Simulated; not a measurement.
# TlSe (model structure): what the settings do to the optical spectrum

How far do the settings move the optical read-outs of TlSe (model structure)? The structure is a model built here, which may or may not match a known phase.

Method: DFT, PBE, plane-wave PAW, default files, scalar-relativistic, independent-particle optical response without local fields.

**1. Set-up**

The cell holds 4 atoms: 2 Tl and 2 Se. Cell: a = 4.089 Å, b = 4.089 Å, c = 34.524 Å, α = 90.0°, β = 90.0°, γ = 120.0°. All In replaced by Tl in a single layer of InSe. Vacuum lies along c. The height across the vacuum is the one that the program set for its solve, not the one typed.

**2. Relaxation**

Spectra hang on bond lengths, so the cell is first brought to its minimum.

This step: DFT, PBE, plane-wave PAW, default files, scalar-relativistic, relaxation.

input.yaml reads:

```yaml
crystal:
  lattice:
    - [4.08903844, 0.0, 0.0]
    - [-2.04451922, 3.54121116, 0.0]
    - [0.0, 0.0, 21.30730456]
  atoms:
    - { symbol: Tl, position: [0.0, 0.0, 0.56624279] }
    - { symbol: Tl, position: [0.0, 0.0, 0.43375721] }
    - { symbol: Se, position: [0.33333333, 0.66666667, 0.62582535] }
    - { symbol: Se, position: [0.33333333, 0.66666667, 0.37417465] }
  periodic: [true, true, false]
kpoints:
  mp_grid: { grid: [8, 8, 1] }
scf:
  occupations: { method: fermi_dirac, width: 0.05 }
hamiltonian:
  xc: pbe
  pseudopotentials: { kind: paw }
output:
  forces: true
  stress: true
relax:
  f_tol: 0.02
  max_steps: 50
  cell: {}
```

Started as:

```bash
dft run input.yaml --threads 4 --pin off --max-ram 8192MiB --backend cpu --events-out ev --progress --plain --runs-dir out
```

Numbers of over 12 decimals in the logs are rounded to 6 here.

What it wrote:

```text
[...]
cell:  # Å, volume = 536.9274 Å³
    - [4.237717, 0, 0.0]
    - [-2.118858, 3.669970, 0.0]
    - [0.0, 0.0, 34.523996]
  atoms:
    - { symbol: Tl, position: [-1.8503717008154215e-17, 1.8503717008154225e-17, 0.350703] }
    - { symbol: Tl, position: [-1.8503717008154215e-17, 1.8503717008154225e-17, 0.266471] }
    - { symbol: Se, position: [0.333333, 0.666667, 0.387980] }
    - { symbol: Se, position: [0.333333, 0.666667, 0.229194] }
[key lines of the parts left out:]
SCF converged after 8 iterations
Free energy (F): -33827.155732 eV
Fermi energy:    -5.583553 eV
P = ½ c Tr σ = 0.0123 N/m
```

It took 13 s on 4 threads of AMD EPYC 9R14 (Zen 4), shared host; peak memory 0.92 GiB; 50 s of CPU time.

With the open boundary the program solves in a cell lengthened to 34.5 Å along the normal; volumes below are of that cell.

Relaxation path:

```
step  energy less that of the first step (eV)  largest force component (eV/Å)  volume (Å³)
   1                                   0.0000                          0.6140       499.91
   2                                  -0.0725                          0.4431       514.93
   3                                  -0.1233                          0.0589       524.70
   4                                  -0.1291                          0.0329       532.98
   5                                  -0.1299                          0.0063       536.93
  6*                                  -0.1315                          0.0065       536.93
```

Relaxation steps marked * repeat the geometry before them on a plane-wave basis chosen anew for their cell, so energy and pressure can jump there.

Forces are held to the 12 operations that the run works with; a distortion that breaks them can't arise in this run.

```
cell as run  before  after  change
      a (Å)   4.089  4.238  +3.6 %
      b (Å)   4.089  4.238  +3.6 %
```

The atoms that moved most (Å, along periodic axes as changes of fractional coordinates times the final cell, across vacuum about the mean position):

```
atom     dx     dy      dz  length
 Se3  0.000  0.000   0.060   0.060
 Se4  0.000  0.000  -0.060   0.060
 Tl2  0.000  0.000  -0.043   0.043
 Tl1  0.000  0.000   0.043   0.043
```

Final coordinates:

```cif
data_structure
_symmetry_space_group_name_H-M 'P 1'
_symmetry_Int_Tables_number 1
_cell_length_a 4.2377
_cell_length_b 4.2377
_cell_length_c 34.5240
_cell_angle_alpha 90.000
_cell_angle_beta 90.000
_cell_angle_gamma 120.000
_cell_volume 536.93
loop_
_atom_site_label
_atom_site_type_symbol
_atom_site_fract_x
_atom_site_fract_y
_atom_site_fract_z
_atom_site_occupancy
Tl1 Tl 0.00000 0.00000 0.35070 1
Tl2 Tl 0.00000 0.00000 0.26647 1
Se3 Se 0.33333 0.66667 0.38798 1
Se4 Se 0.33333 0.66667 0.22919 1
```

The relaxation ends with a largest force component of 0.0065 eV/Å.

**3. Spectrum**

The spectrum is a sum over vertical transitions between filled and empty bands at the fixed density, so many empty bands are needed.

This step: DFT, PBE, plane-wave PAW, default files, scalar-relativistic, independent-particle optical response without local fields.

input.yaml reads:

```yaml
crystal:
  lattice:
    - [4.2377166815, 0.0, 0.0]
    - [-2.1188583408, 3.6699703002, 0.0]
    - [0.0, 0.0, 20.48]
  atoms:
    - { symbol: Tl, position: [0.0, 0.0, 0.5709971777] }
    - { symbol: Tl, position: [0.0, 0.0, 0.4290028223] }
    - { symbol: Se, position: [0.3333333333, 0.6666666667, 0.6338367221] }
    - { symbol: Se, position: [0.3333333333, 0.6666666667, 0.3661632779] }
kpoints:
  mp_grid: { grid: [7, 7, 1] }
scf:
  occupations: { method: fixed }
hamiltonian:
  xc: pbe
  pseudopotentials: { kind: paw }
output:
  optics:
    e_range: [0, 15]
    de: 0.05
    sigma: 0.1
    nscf_kmesh: { grid: [15, 15, 1] }
    bands: { spectra_wanted_up_to: 15 }
```

What it wrote:

```text
[...]
Crystal: 4 atoms, lattice volume = 318.511 Å³
Basis set: ecut = 420 eV, 6195 PW (Γ)
Bands: 35, of which v1, the nominal top of the filled ones, is band 29 counted from 1 (28 counted from 0)
[...]
k-points: 8 of 49 (time reversal used)
[...]
SCF 1 converged in 10 iterations: F = -33827.154347 eV  dr2 = 3.71e-12
[...]
SCF converged after 10 iterations
Free energy (F): -33827.154347 eV
[...]
Fermi energy:    -1.010736 eV
[...]
(head of the table of spectra)
# eps_inf(xx yy zz) = 5.383127 5.383127 7.071551
# eps_inf_bands = all
# eps_inf_summed_bands(xx yy zz) = 5.329769 5.329769 7.018503
# eps_inf_completed(xx yy zz) = 5.383127 5.383127 7.071551
# k_sum = mesh_cells
# eps2_relative_error = 0.0011
# eps_inf_relative_error = 0.0038
# f_sum_n_eff(xx yy zz) = 27.409158 27.409158 27.441545 of n_electrons = 58.000000
# f_sum_n_eff_momentum_only(xx yy zz) = 21.301712 21.301712 21.297538
# n_bands = 96
# n_bands_set_by = photon_energy
# valid_up_to_ev = 21.062269
# evaluated_top_ev = 70.300000
# all_electron_strengths = true
# band_completion = completed
# lanczos_steps = 8
# wanted_up_to_ev = 15.000000
# change_inside_cells = 0.0016 (estimated)
```

The job ended after 52 s (4 threads; peak memory 1.7 GiB).

Numbers from this step:

| Item | Value |
| --- | --- |
| static polarisability along x | 7.143 Å |
| onset (0.5 % absorbance, or the direct gap if higher) | 0.9109 eV |
| strongest absorbance peak | 3.869 eV |
| peak absorbance | 23.86 % |
| least direct gap on the mesh | 0.5870 eV |
| bands summed | 96 |
| spectra valid up to | 21.06 eV |
| program's estimate of the k-sum error in Im epsilon | 0.11 % |
| electrons in the f-sum | 27.41 |

The absorbance of the free sheet, E ∥ x or y has structure finer than the step of the table below, so its rows give means over 0.5 eV, whole bins alone (the curve runs from 0 to 15 eV). Peaks (eV: height): 2.45: 17.8, 2.85: 17.4, 3.85: 23.7, 5.05: 16.3, 5.70: 19.9, 9.10: 9.92, 13.85: 5.30.

Absorbance of the free sheet, E ∥ x or y against photon energy; means over each step:

```
photon energy (eV)  absorbance of the free sheet, E ∥ x or y (%)
               0.5                                        8.0e-5
               1.0                                          1.56
               1.5                                          2.76
               2.0                                          3.62
               2.5                                          14.0
               3.0                                          12.5
               3.5                                          7.59
               4.0                                          17.4
               4.5                                          9.86
               5.0                                          15.2
               5.5                                          14.6
               6.0                                          16.9
               6.5                                          13.4
               7.0                                          9.39
               7.5                                          5.97
               8.0                                          5.40
               8.5                                          5.37
               9.0                                          8.43
               9.5                                          8.06
              10.0                                          6.35
              10.5                                          6.08
              11.0                                          5.49
              11.5                                          5.01
              12.0                                          4.61
              12.5                                          2.78
              13.0                                          2.67
              13.5                                          4.02
              14.0                                          4.00
              14.5                                          3.46
```

**4. Functional LDA**

Another local or semilocal functional on the same cell shows how much of the result is the choice of functional.

This step: DFT, LDA, plane-wave PAW, default files, scalar-relativistic, independent-particle optical response without local fields.

input.yaml, as its differences from that of step 3:

```diff
@@ -15,3 +15,3 @@
 hamiltonian:
-  xc: pbe
+  xc: lda
   pseudopotentials: { kind: paw }
```

What it wrote:

```text
[...]
Crystal: 4 atoms, lattice volume = 318.511 Å³
Basis set: ecut = 420 eV, 6195 PW (Γ)
Bands: 35, of which v1, the nominal top of the filled ones, is band 29 counted from 1 (28 counted from 0)
[...]
k-points: 8 of 49 (time reversal used)
[...]
SCF 1 converged in 10 iterations: F = -33059.914482 eV  dr2 = 6.86e-12
[...]
SCF converged after 10 iterations
Free energy (F): -33059.914482 eV
[...]
Fermi energy:    -1.274958 eV
[...]
(head of the table of spectra)
# eps_inf(xx yy zz) = 5.737984 5.737984 7.394171
# eps_inf_bands = all
# eps_inf_summed_bands(xx yy zz) = 5.684008 5.684008 7.340683
# eps_inf_completed(xx yy zz) = 5.737984 5.737984 7.394171
# k_sum = mesh_cells
# eps2_relative_error = 0.0011
# eps_inf_relative_error = 0.0038
# f_sum_n_eff(xx yy zz) = 27.375291 27.375291 27.443271 of n_electrons = 58.000000
# f_sum_n_eff_momentum_only(xx yy zz) = 21.278987 21.278987 21.293057
# n_bands = 95
# n_bands_set_by = photon_energy
# valid_up_to_ev = 20.836646
# evaluated_top_ev = 70.400000
# all_electron_strengths = true
# band_completion = completed
# lanczos_steps = 8
# wanted_up_to_ev = 15.000000
# change_inside_cells = 0.0015 (estimated)
```

Elapsed: 51 s, on 4 threads; peak memory 1.7 GiB.

Numbers from this step:

| Quantity | Value |
| --- | --- |
| static polarisability along x | 7.722 Å |
| onset (0.5 % absorbance, or the direct gap if higher) | 0.8141 eV |
| strongest absorbance peak | 3.744 eV |
| peak absorbance | 23.53 % |
| least direct gap on the mesh | 0.5143 eV |
| bands summed | 95 |
| spectra valid up to | 20.84 eV |
| electrons in the f-sum | 27.38 |

The absorbance of the free sheet has structure finer than the step of the table below, so its rows give means over 0.5 eV, whole bins alone (the curve runs from 0 to 15 eV). Peaks (eV: height): base run 2.45: 17.8, 2.85: 17.4, 3.85: 23.7, 5.05: 16.3, 5.70: 19.9, 9.10: 9.92, 13.85: 5.30; functional LDA 2.35: 18.2, 2.75: 18.0, 3.75: 23.5, 5.00: 16.1, 5.55: 19.9, 9.25: 9.53.

The runs together. The absorbance of the free sheet by photon energy; means over each step:

```
photon energy (eV)  base run (%)  functional LDA (%)
               0.5        8.0e-5             0.00534
               1.0          1.56                2.07
               1.5          2.76                2.73
               2.0          3.62                4.54
               2.5          14.0                15.6
               3.0          12.5                11.2
               3.5          7.59                11.3
               4.0          17.4                14.6
               4.5          9.86                10.6
               5.0          15.2                15.0
               5.5          14.6                16.3
               6.0          16.9                16.5
               6.5          13.4                11.7
               7.0          9.39                8.45
               7.5          5.97                5.85
               8.0          5.40                5.05
               8.5          5.37                5.49
               9.0          8.43                8.53
               9.5          8.06                8.00
              10.0          6.35                5.89
              10.5          6.08                5.67
              11.0          5.49                5.50
              11.5          5.01                4.99
              12.0          4.61                4.49
              12.5          2.78                2.38
              13.0          2.67                2.93
              13.5          4.02                4.13
              14.0          4.00                3.55
              14.5          3.46                4.05
```

The static polarisability goes from 7.14 to 7.72 Å, the least direct gap goes from 0.587 to 0.514 eV, the onset goes from 0.911 to 0.814 eV and the strongest peak goes from 3.87 to 3.74 eV, at about the same cost.

**5. Outcome**

```json
{
  "static polarisability along x": "7.14 Å",
  "onset (0.5 % absorbance, or the direct gap if higher)": "0.911 eV",
  "strongest absorbance peak": "3.87 eV",
  "peak absorbance": "23.9 %"
}
```

The static polarisability moves in “functional LDA” (+8 %). In the base run the highest peak of the absorbance is 23.9 % of normally incident light, at 3.87 eV (E ∥ x, up to 15 eV). Excitons and phonon-assisted transitions are missing, and so are local fields; PBE gaps are as a rule too small, which pulls the onset down and the polarisability up, while the missing spin-orbit coupling works the other way with such heavy atoms. In the base run ε includes the program's bounded estimate of what the bands above those summed add. Spin-orbit coupling is left out although heavy atoms are present. In the base run the cell is 20.5 Å high, and the in-plane polarisability is (ε − 1) times that height over 4π; a run in another cell uses its own height.

[Logs are printed without paths, hosts, clocks, repeated set-up lines and the standing remarks that a program may print on its own settings, such as how far it seeks lower states.]

[Hosts, paths, dates, database ids (printed as entryN), source tags and the programs' standing remarks are cut or masked in the printed files.]
